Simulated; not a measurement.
## SiSeS (model structure): what the settings do to the optical spectrum

How far do the settings move the optical read-outs of SiSeS (model structure)? The cell was made here by substitution or stacking, whether or not such a phase is known.

Method: DFT, PBE, plane-wave PAW, default files, scalar-relativistic, independent-particle optical response without local fields.

## Step 1: Starting point

The cell holds 3 atoms: 1 Se, 1 S and 1 Si. Cell: a = 3.500 Å, b = 3.500 Å, c = 29.450 Å, α = 90.0°, β = 90.0°, γ = 120.0°. All Sn replaced by Si in a single layer of SnSeS. Vacuum lies along c. The height across the vacuum is the one that the program set for its solve, not the one typed.

As a file:

```cif
data_structure
_symmetry_space_group_name_H-M 'P 1'
_symmetry_Int_Tables_number 1
_cell_length_a 3.4999
_cell_length_b 3.4999
_cell_length_c 29.4502
_cell_angle_alpha 90.000
_cell_angle_beta 90.000
_cell_angle_gamma 120.000
_cell_volume 312.41
loop_
_atom_site_label
_atom_site_type_symbol
_atom_site_fract_x
_atom_site_fract_y
_atom_site_fract_z
_atom_site_occupancy
Se1 Se 0.00000 0.00000 0.37114 1
S2 S 0.66667 0.33333 0.27521 1
Si3 Si 0.33333 0.66667 0.32087 1
```

## Step 2: Relaxation

The structure was built or cut out here, so it is relaxed before any spectrum is computed.

This step: DFT, PBE, plane-wave PAW, default files, scalar-relativistic, relaxation.

Input file input.yaml:

```yaml
crystal:
  lattice:
    - [3.49988098, 0.0, 0.0]
    - [-1.7499405, 3.03098584, 0.0]
    - [0.0, 0.0, 19.0352208]
  atoms:
    - { symbol: Se, position: [0.0, 0.0, 0.57420692] }
    - { symbol: S, position: [0.66666667, 0.33333333, 0.42579308] }
    - { symbol: Si, position: [0.33333333, 0.66666667, 0.49643117] }
  periodic: [true, true, false]
kpoints:
  mp_grid: { grid: [9, 9, 1] }
scf:
  occupations: { method: fermi_dirac, width: 0.05 }
hamiltonian:
  xc: pbe
  pseudopotentials: { kind: paw }
output:
  forces: true
  stress: true
relax:
  f_tol: 0.02
  max_steps: 50
  cell: {}
```

The run is started by

```bash
$ dft run input.yaml --threads 4 --pin off --max-ram 8192MiB --backend cpu --events-out ev --progress --plain --runs-dir out
```

Numbers of over 12 decimals in the logs are rounded to 6 here.

Output:

```text
[...]
F+E_penalty+E_count = -7008.19676769 eV   max|allowed force component| = 1.846e-3 eV/Å   (the final SCF, on the basis selected at the relaxed cell)
  cell:  # Å, volume = 295.9736 Å³
    - [3.406569, 5.619572236086427e-9, 0]
    - [-1.703284, 2.950175, 0]
    - [0, 0, 29.450180]
  atoms:
    - { symbol: Se, position: [0, 0, 0.370105] }
    - { symbol: S, position: [0.666667, 0.333333, 0.276436] }
    - { symbol: Si, position: [0.333333, 0.666667, 0.320682] }
[key lines of the parts left out:]
SCF converged after 8 iterations
Free energy (F): -7008.196768 eV
Fermi energy:    -5.451633 eV
P = ½ c Tr σ = -0.0094 N/m
```

Elapsed: 17 s, on 4 threads of Intel Xeon Platinum 8259CL at 2.50GHz (Skylake/Cascade Lake), shared host; peak memory 0.62 GiB; 50 s of CPU time.

With the open boundary the program solves in a cell lengthened to 29.5 Å along the normal; volumes below are of that cell.

Step by step:

| step | energy less that of the first step (eV) | largest force component (eV/Å) | volume (Å³) |
| --- | --- | --- | --- |
| 1 | 0.0000 | 0.7089 | 312.41 |
| 2 | -0.0776 | 0.2537 | 303.28 |
| 3 | -0.0887 | 0.0702 | 292.70 |
| 4 | -0.0911 | 0.1168 | 296.05 |
| 5 | -0.0914 | 0.0021 | 295.97 |
| 6* | -0.0912 | 0.0018 | 295.97 |

Relaxation steps marked * repeat the geometry before them on a plane-wave basis chosen anew for their cell, so energy and pressure can jump there.

Forces are held to the 6 operations that the run works with; a distortion that breaks them can't arise in this run.

| cell as run | before | after | change |
| --- | --- | --- | --- |
| a (Å) | 3.500 | 3.407 | -2.7 % |
| b (Å) | 3.500 | 3.407 | -2.7 % |

The atoms that moved most (Å, along periodic axes as changes of fractional coordinates times the final cell, across vacuum about the mean position):

| atom | dx | dy | dz | length |
| --- | --- | --- | --- | --- |
| S2 | 0.000 | 0.000 | 0.036 | 0.036 |
| Se1 | 0.000 | 0.000 | -0.030 | 0.030 |
| Si3 | 0.000 | 0.000 | -0.006 | 0.006 |

Final coordinates:

```
Se S Si
1.0
     3.40657    0.00000    0.00000
    -1.70328    2.95018    0.00000
     0.00000    0.00000   29.45018
Se S Si
1 1 1
Direct
  0.00000 0.00000 0.37011
  0.66667 0.33333 0.27644
  0.33333 0.66667 0.32068
```

The relaxation ends with a largest force component of 0.0018 eV/Å.

## Step 3: Spectrum

With the density converged, the vertical transitions are summed over the zone.

This step: DFT, PBE, plane-wave PAW, default files, scalar-relativistic, independent-particle optical response without local fields.

Input file input.yaml:

```yaml
crystal:
  lattice:
    - [3.4065687497, 5.6e-09, 0.0]
    - [-1.7032843797, 2.9501750741, 0.0]
    - [0.0, 0.0, 29.4501804284]
  atoms:
    - { symbol: Se, position: [0.0, 0.0, 0.3701054386] }
    - { symbol: S, position: [0.6666666667, 0.3333333333, 0.2764358122] }
    - { symbol: Si, position: [0.3333333333, 0.6666666667, 0.3206819484] }
  periodic: [true, true, false]
kpoints:
  mp_grid: { grid: [9, 9, 1] }
scf:
  occupations: { method: fixed }
hamiltonian:
  xc: pbe
  pseudopotentials: { kind: paw }
output:
  optics:
    e_range: [0, 15]
    de: 0.05
    sigma: 0.1
    nscf_kmesh: { grid: [18, 18, 1] }
    bands: { spectra_wanted_up_to: 15 }
```

Output:

```text
[...]
Crystal: 3 atoms, lattice volume = 295.974 Å³
Basis set: ecut = 420 eV, 5799 PW (Γ)
Bands: 17, of which v1, the nominal top of the filled ones, is band 13 counted from 1 (12 counted from 0)
[...]
k-points: 12 of 81 (time reversal used)
[...]
SCF 1 converged in 11 iterations: F = -7008.196822 eV  dr2 = 8.12e-13
[...]
SCF converged after 11 iterations
Free energy (F): -7008.196822 eV
[...]
Fermi energy:    -5.838856 eV
[...]
(head of the table of spectra)
# eps_inf(xx yy zz) = 2.874599 2.874599 2.146289
# eps_inf_bands = all
# eps_inf_summed_bands(xx yy zz) = 2.869135 2.869135 2.140669
# eps_inf_completed(xx yy zz) = 2.874599 2.874599 2.146289
# k_sum = mesh_cells
# eps2_relative_error = 0.0004
# eps_inf_relative_error = 0.0040
# f_sum_n_eff(xx yy zz) = 14.570154 14.570154 14.522172 of n_electrons = 26.000000
# f_sum_n_eff_momentum_only(xx yy zz) = 17.119168 17.119168 17.034711
# n_bands = 64
# n_bands_set_by = photon_energy
# valid_up_to_ev = 21.469126
# evaluated_top_ev = 71.150000
# all_electron_strengths = true
# band_completion = completed
# lanczos_steps = 5
# wanted_up_to_ev = 15.000000
# change_inside_cells = 0.0001 (estimated)
```

Elapsed: 45 s, on 4 threads; peak memory 1.4 GiB.

This step gave:

```
static polarisability along x                         : 4.393 Å
onset (0.5 % absorbance, or the direct gap if higher) : 1.420 eV
strongest absorbance peak                             : 5.161 eV
peak absorbance                                       : 25.53 %
least direct gap on the mesh                          : 1.410 eV
bands summed                                          : 64
spectra valid up to                                   : 21.47 eV
program's estimate of the k-sum error in Im epsilon   : 0.04 %
electrons in the f-sum                                : 14.57
```

The absorbance of the free sheet, E ∥ x or y has structure finer than the step of the table below, so its rows give means over 0.25 eV, whole bins alone (the curve runs from 0 to 15 eV). Peaks (eV: height): 4.550: 22.8, 5.150: 25.5, 5.800: 24.2.

Table of absorbance of the free sheet, E ∥ x or y by photon energy; means over each step:

| photon energy (eV) | absorbance of the free sheet, E ∥ x or y (%) |
| --- | --- |
| 1.00 | 0 |
| 1.25 | 0.0579 |
| 1.50 | 0.733 |
| 1.75 | 0.950 |
| 2.00 | 1.24 |
| 2.25 | 1.69 |
| 2.50 | 1.83 |
| 2.75 | 2.48 |
| 3.00 | 2.61 |
| 3.25 | 3.28 |
| 3.50 | 4.50 |
| 3.75 | 4.29 |
| 4.00 | 14.5 |
| 4.25 | 19.8 |
| 4.50 | 21.4 |
| 4.75 | 17.3 |
| 5.00 | 19.6 |
| 5.25 | 22.2 |
| 5.50 | 18.0 |
| 5.75 | 23.3 |
| 6.00 | 21.2 |
| 6.25 | 20.6 |
| 6.50 | 18.9 |
| 6.75 | 16.5 |
| 7.00 | 17.0 |
| 7.25 | 15.4 |
| 7.50 | 14.0 |
| 7.75 | 12.3 |
| 8.00 | 13.5 |
| 8.25 | 12.7 |
| 8.50 | 10.5 |
| 8.75 | 8.71 |
| 9.00 | 8.27 |
| 9.25 | 8.37 |
| 9.50 | 8.02 |
| 9.75 | 7.21 |
| 10.00 | 5.87 |
| 10.25 | 4.80 |
| 10.50 | 4.47 |
| 10.75 | 4.32 |
| 11.00 | 4.53 |
| 11.25 | 4.49 |
| 11.50 | 3.81 |
| 11.75 | 4.15 |
| 12.00 | 4.52 |
| 12.25 | 4.51 |
| 12.50 | 4.55 |
| 12.75 | 4.49 |
| 13.00 | 3.89 |
| 13.25 | 3.64 |
| 13.50 | 3.59 |
| 13.75 | 3.71 |
| 14.00 | 3.77 |
| 14.25 | 3.60 |
| 14.50 | 3.45 |
| 14.75 | 3.12 |

## Step 4: Sum at the mesh points, 16×16×1

How good is the plain sum over mesh points?

input.yaml, as its differences from that of step 3:

```diff
@@ -22,3 +22,4 @@
     sigma: 0.1
-    nscf_kmesh: { grid: [18, 18, 1] }
+    nscf_kmesh: { grid: [16, 16, 1] }
+    kdotp_interpolation: "off"
     bands: { spectra_wanted_up_to: 15 }
```

Output:

```text
[...]
Crystal: 3 atoms, lattice volume = 295.974 Å³
Basis set: ecut = 420 eV, 5799 PW (Γ)
Bands: 17, of which v1, the nominal top of the filled ones, is band 13 counted from 1 (12 counted from 0)
[...]
k-points: 12 of 81 (time reversal used)
[...]
SCF 1 converged in 11 iterations: F = -7008.196822 eV  dr2 = 8.12e-13
[...]
SCF converged after 11 iterations
Free energy (F): -7008.196822 eV
[...]
Fermi energy:    -5.838856 eV
[...]
(head of the table of spectra)
# eps_inf(xx yy zz) = 2.880029 2.880029 2.146248
# eps_inf_bands = all
# eps_inf_summed_bands(xx yy zz) = 2.874568 2.874568 2.140628
# eps_inf_completed(xx yy zz) = 2.880029 2.880029 2.146248
# k_sum = mesh_points (output.optics.kdotp_interpolation: off)
# eps_inf_relative_error = 0.0042
# f_sum_n_eff(xx yy zz) = 14.566583 14.566583 14.517521 of n_electrons = 26.000000
# f_sum_n_eff_momentum_only(xx yy zz) = 17.121071 17.121071 17.032961
# n_bands = 64
# n_bands_set_by = photon_energy
# valid_up_to_ev = 21.491826
# evaluated_top_ev = 70.850000
# all_electron_strengths = true
# band_completion = completed
# lanczos_steps = 6
# wanted_up_to_ev = 15.000000
```

Run time: 22 s. Hardware: 4 threads; peak memory 0.91 GiB; 81 s of CPU time.

This step gave:

- static polarisability along x: 4.406 Å
- spectra valid up to: 21.49 eV

The sum runs over mesh points 0.13 Å⁻¹ apart with no interpolation, so peaks are partly noise of the mesh and static values carry its error.

The absorbance of the free sheet has structure finer than the step of the table below, so its rows give means over 0.25 eV, whole bins alone (the curve runs from 0 to 15 eV). Peaks (eV: height): base run 4.550: 22.8, 5.150: 25.5, 5.800: 24.2; sum at the mesh points, 16×16×1 4.200: 20.0, 4.550: 28.1, 5.100: 23.4, 5.550: 27.9, 5.950: 25.6, 6.700: 23.6, 7.300: 21.4.

The runs together. Absorbance of the free sheet against photon energy; means over each step:

| photon energy (eV) | base run (%) | sum at the mesh points, 16×16×1 (%) |
| --- | --- | --- |
| 1.00 | 0 | 0 |
| 1.25 | 0.0579 | 0.117 |
| 1.50 | 0.733 | 0.799 |
| 1.75 | 0.950 | 0.783 |
| 2.00 | 1.24 | 1.48 |
| 2.25 | 1.69 | 1.46 |
| 2.50 | 1.83 | 1.62 |
| 2.75 | 2.48 | 3.07 |
| 3.00 | 2.61 | 2.12 |
| 3.25 | 3.28 | 3.74 |
| 3.50 | 4.50 | 3.80 |
| 3.75 | 4.29 | 6.14 |
| 4.00 | 14.5 | 13.2 |
| 4.25 | 19.8 | 17.7 |
| 4.50 | 21.4 | 23.1 |
| 4.75 | 17.3 | 19.1 |
| 5.00 | 19.6 | 20.1 |
| 5.25 | 22.2 | 14.9 |
| 5.50 | 18.0 | 23.1 |
| 5.75 | 23.3 | 21.7 |
| 6.00 | 21.2 | 23.1 |
| 6.25 | 20.6 | 18.7 |
| 6.50 | 18.9 | 17.0 |
| 6.75 | 16.5 | 20.0 |
| 7.00 | 17.0 | 12.6 |
| 7.25 | 15.4 | 18.6 |
| 7.50 | 14.0 | 14.1 |
| 7.75 | 12.3 | 11.2 |
| 8.00 | 13.5 | 12.7 |
| 8.25 | 12.7 | 13.7 |
| 8.50 | 10.5 | 10.1 |
| 8.75 | 8.71 | 7.40 |
| 9.00 | 8.27 | 9.94 |
| 9.25 | 8.37 | 7.96 |
| 9.50 | 8.02 | 8.07 |
| 9.75 | 7.21 | 6.68 |
| 10.00 | 5.87 | 6.18 |
| 10.25 | 4.80 | 4.94 |
| 10.50 | 4.47 | 4.25 |
| 10.75 | 4.32 | 4.40 |
| 11.00 | 4.53 | 4.28 |
| 11.25 | 4.49 | 4.98 |
| 11.50 | 3.81 | 3.56 |
| 11.75 | 4.15 | 3.74 |
| 12.00 | 4.52 | 5.22 |
| 12.25 | 4.51 | 4.29 |
| 12.50 | 4.55 | 4.33 |
| 12.75 | 4.49 | 4.63 |
| 13.00 | 3.89 | 3.90 |
| 13.25 | 3.64 | 3.23 |
| 13.50 | 3.59 | 4.24 |
| 13.75 | 3.71 | 3.52 |
| 14.00 | 3.77 | 3.42 |
| 14.25 | 3.60 | 3.96 |
| 14.50 | 3.45 | 3.28 |
| 14.75 | 3.12 | 3.16 |

The static polarisability goes from 4.39 to 4.41 Å and the least direct gap stays at 1.41 eV, in 48 % of the base run's time.

## Step 5: Uniaxial strain, x -2.0 %

How does the response follow a deformation of the cell?

input.yaml, the sections that differ from step 4:

```yaml
crystal:
  lattice:
    - [3.3384373747, 5.6e-09, 0.0]
    - [-1.6692186921, 2.9501750741, 0.0]
    - [0.0, 0.0, 29.4501804284]
  atoms:
    - { symbol: Se, position: [0.0, 0.0, 0.3701054386] }
    - { symbol: S, position: [0.6666666667, 0.3333333333, 0.2764358122] }
    - { symbol: Si, position: [0.3333333333, 0.6666666667, 0.3206819484] }
  periodic: [true, true, false]
output:
  optics:
    e_range: [0, 15]
    de: 0.05
    sigma: 0.1
    nscf_kmesh: { grid: [16, 16, 1] }
    bands: { spectra_wanted_up_to: 15 }
# kpoints, scf, hamiltonian: as in step 4
```

Output:

```text
[...]
Crystal: 3 atoms, lattice volume = 290.054 Å³
Basis set: ecut = 420 eV, 5711 PW (Γ)
Bands: 17, of which v1, the nominal top of the filled ones, is band 13 counted from 1 (12 counted from 0)
[...]
k-points: 25 of 81 (time reversal used)
[...]
SCF 1 converged in 11 iterations: F = -7008.182519 eV  dr2 = 1.31e-12
[...]
SCF converged after 11 iterations
Free energy (F): -7008.182519 eV
[...]
Fermi energy:    -5.647373 eV
[...]
(head of the table of spectra)
# eps_inf(xx yy zz) = 2.862341 2.876828 2.152501
# eps_inf_bands = all
# eps_inf_summed_bands(xx yy zz) = 2.856871 2.871333 2.146869
# eps_inf_completed(xx yy zz) = 2.862341 2.876828 2.152501
# k_sum = mesh_cells
# eps2_relative_error = 0.0005
# eps_inf_relative_error = 0.0040
# f_sum_n_eff(xx yy zz) = 14.589162 14.583157 14.543203 of n_electrons = 26.000000
# f_sum_n_eff_momentum_only(xx yy zz) = 17.132332 17.131337 17.057611
# n_bands = 64
# n_bands_set_by = photon_energy
# valid_up_to_ev = 21.600177
# evaluated_top_ev = 71.600000
# all_electron_strengths = true
# band_completion = completed
# lanczos_steps = 5
# wanted_up_to_ev = 15.000000
# change_inside_cells = 0.0001 (estimated)
```

Run time: 75 s. Hardware: 4 threads; peak memory 1.8 GiB.

This step gave:

```
static polarisability along x                         : 4.365 Å
onset (0.5 % absorbance, or the direct gap if higher) : 1.430 eV
strongest absorbance peak                             : 5.716 eV
peak absorbance                                       : 25.68 %
least direct gap on the mesh                          : 1.427 eV
spectra valid up to                                   : 21.60 eV
program's estimate of the k-sum error in Im epsilon   : 0.05 %
electrons in the f-sum                                : 14.59
```

The atoms keep their fractional positions in the strained cell; they aren't relaxed.

The static polarisability goes from 4.39 to 4.36 Å, the least direct gap goes from 1.41 to 1.43 eV, the onset goes from 1.42 to 1.43 eV and the strongest peak goes from 5.16 to 5.72 eV, at 1.7 times the base run's time.

## Step 6: One more variant

In this try the input is made faulty on purpose, to show what that does.

input.yaml, as its differences from that of step 5:

```diff
@@ -2,4 +2,4 @@
   lattice:
-    - [3.3384373747, 5.6e-09, 0.0]
-    - [-1.6692186921, 2.9501750741, 0.0]
+    - [3.4065687497, 5.6e-09, 0.0]
+    - [-1.7032843797, 2.9501750741, 0.0]
     - [0.0, 0.0, 29.4501804284]
@@ -14,2 +14,3 @@
   occupations: { method: fixed }
+  max_iter: 60
 hamiltonian:
@@ -22,3 +23,5 @@
     sigma: 0.1
-    nscf_kmesh: { grid: [16, 16, 1] }
+    nscf_kmesh: { grid: [18, 18, 1] }
     bands: { spectra_wanted_up_to: 15 }
+basis:
+  ecutwfc: 120
```

Output:

```text
Warning: basis.ecutwfc = 120 eV is below the records' recommended 420 eV, and the density's cutoff is lower with it unless basis.ecutrho_ratio is high enough to keep the records' density cutoff: compare with a run at a higher cutoff
Warning: basis.ecutrho_ratio 4 (ecutrho = 480 eV, dense FFT grid 15×15×108): the grid does not resolve the core-correction charge of S (measure 1.29 e/Å^2.5), Si (0.97), Se (0.25); warned from 0.08. The energy and each atom's force then go with where the atoms sit on the grid: [figures from the program's tests cut] If this deck is also warned that a cutoff or its ratio is below what is recommended, mend that before a [...]
[...]
Crystal: 3 atoms, lattice volume = 295.974 Å³
Basis set: ecut = 120 eV, 791 PW (Γ)
Bands: 17, of which v1, the nominal top of the filled ones, is band 13 counted from 1 (12 counted from 0)
Symmetry: 6 space group operations
[...]
k-points: 12 of 81 (time reversal used)
[...]
SCF iter   1: F=—  HF=-6973.087382 eV  |F-HF|=—  |Δ(HF+E_count)|=         —  Δρ=3.98e-2  dr2=2.51e0  ethr=1.77e-3  ⟨swp⟩=8.3  Hψ=1209  notcnv=0  defer=23
[...]
SCF iter  14: F=-6962.970537 eV  HF=-6962.970537 eV  |F-HF|=1.82e-12  |Δ(HF+E_count)|=  1.82e-11  Δρ=1.93e-8  dr2=1.01e-12  ethr=1.00e-12  ⟨swp⟩=11.8  Hψ=1279  notcnv=0
SCF 1 converged in 14 iterations: F = -6962.970537 eV  dr2 = 1.01e-12
[...]
NSCF: frozen V_eff on 37 k-points
[...]
output.optics: what the bands over the 61 summed would add to eps1, eps2 and the energy-loss function is held between a lower and an upper bound (3 Lanczos steps). eps1, eps2 and their loss function (loss_summed_bands) are given on every row as the summed bands alone make them. Along an axis, on a row where the two bounds hold the loss function to about 1 % of the greater of itself and 0.5 % of |1/eps|, its cell (loss_completed) is given, with the completed eps1 and eps2 that it is formed of (a cell that is left empty reads nan in the table and null in the record). The two bounds hold it so along every axis on all 301 rows up to 15.000 eV. [rest of the remark cut]
SCF converged after 14 iterations
Free energy (F): -6962.970537 eV
[...]
Internal energy: -6962.970537 eV  (E = F + TS)
E sigma→0 (E₀):  -6962.970537 eV
Fermi energy:    -7.189019 eV
[...]
--- Band table (eV; the first three rows and the last of 12) ---
  k-point 0: bands = [... 9 lower, -8.0838, -8.0838, -7.2283, -7.2283, -4.4326, -3.1251, -2.2057, -2.2057]
  k-point 1: bands = [... 9 lower, -8.6028, -8.3668, -8.1057, -7.1890, -3.8870, -2.6557, -1.9773, -1.9260]
  k-point 2: bands = [... 9 lower, -9.4510, -9.3270, -8.2434, -7.3567, -4.5123, -2.1391, -1.2202, -0.9971]
  k-point 11: bands = [... 9 lower, -11.7286, -11.4483, -8.4534, -8.3678, -4.5361, -0.9945, -0.6952, 0.2563]
```

Run time: 15 s. Hardware: 4 threads; peak memory 0.72 GiB.

Reading the cycles: dr2 is the Hartree energy of the density residual (eV), the measure of convergence; HF is the Harris–Foulkes estimate of the energy, which meets the free energy F at convergence.

The run finished. A setting was moved off its sound value on purpose, so it serves as a test and not as the result.

The fault put into the input: a cutoff far too low (basis = {"ecutwfc": 120}).

The cure is to go back to the base run's input.

The static polarisability goes from 4.39 to 3.90 Å, the least direct gap goes from 1.41 to 1.74 eV, the onset goes from 1.42 to 1.83 eV and the strongest peak goes from 5.16 to 5.56 eV, in 35 % of the base run's time.

The absorbance of the free sheet has structure finer than the step of the table below, so its rows give means over 0.25 eV, whole bins alone (the curve runs from 0 to 15 eV). Peaks (eV: height): sound run 4.550: 22.8, 5.150: 25.5, 5.800: 24.2; this run 4.650: 23.5, 5.550: 25.8, 6.600: 22.2.

The runs together. The absorbance of the free sheet by photon energy; means over each step:

| photon energy (eV) | sound run (%) | this run (%) |
| --- | --- | --- |
| 1.00 | 0 | 0 |
| 1.25 | 0.0579 | 0 |
| 1.50 | 0.733 | 0.00433 |
| 1.75 | 0.950 | 0.294 |
| 2.00 | 1.24 | 0.665 |
| 2.25 | 1.69 | 1.06 |
| 2.50 | 1.83 | 1.46 |
| 2.75 | 2.48 | 2.02 |
| 3.00 | 2.61 | 3.02 |
| 3.25 | 3.28 | 3.22 |
| 3.50 | 4.50 | 4.06 |
| 3.75 | 4.29 | 4.90 |
| 4.00 | 14.5 | 7.16 |
| 4.25 | 19.8 | 16.3 |
| 4.50 | 21.4 | 20.0 |
| 4.75 | 17.3 | 19.8 |
| 5.00 | 19.6 | 15.7 |
| 5.25 | 22.2 | 15.3 |
| 5.50 | 18.0 | 22.2 |
| 5.75 | 23.3 | 19.7 |
| 6.00 | 21.2 | 17.6 |
| 6.25 | 20.6 | 16.7 |
| 6.50 | 18.9 | 20.3 |
| 6.75 | 16.5 | 21.3 |
| 7.00 | 17.0 | 20.4 |
| 7.25 | 15.4 | 17.5 |
| 7.50 | 14.0 | 16.7 |
| 7.75 | 12.3 | 15.9 |
| 8.00 | 13.5 | 10.7 |
| 8.25 | 12.7 | 9.44 |
| 8.50 | 10.5 | 10.5 |
| 8.75 | 8.71 | 11.0 |
| 9.00 | 8.27 | 10.2 |
| 9.25 | 8.37 | 9.67 |
| 9.50 | 8.02 | 9.00 |
| 9.75 | 7.21 | 8.93 |
| 10.00 | 5.87 | 9.34 |
| 10.25 | 4.80 | 8.25 |
| 10.50 | 4.47 | 7.19 |
| 10.75 | 4.32 | 5.79 |
| 11.00 | 4.53 | 4.48 |
| 11.25 | 4.49 | 4.01 |
| 11.50 | 3.81 | 3.75 |
| 11.75 | 4.15 | 3.74 |
| 12.00 | 4.52 | 3.34 |
| 12.25 | 4.51 | 3.75 |
| 12.50 | 4.55 | 4.15 |
| 12.75 | 4.49 | 4.59 |
| 13.00 | 3.89 | 4.51 |
| 13.25 | 3.64 | 4.33 |
| 13.50 | 3.59 | 4.51 |
| 13.75 | 3.71 | 4.60 |
| 14.00 | 3.77 | 4.22 |
| 14.25 | 3.60 | 3.57 |
| 14.50 | 3.45 | 3.56 |
| 14.75 | 3.12 | 3.50 |

[end of part 1 of 2]

[Logs are printed without paths, hosts, clocks, repeated set-up lines and the standing remarks that a program may print on its own settings, such as how far it seeks lower states.]

[Hosts, paths, dates, database ids (printed as entryN), source tags and the programs' standing remarks are cut or masked in the printed files.]
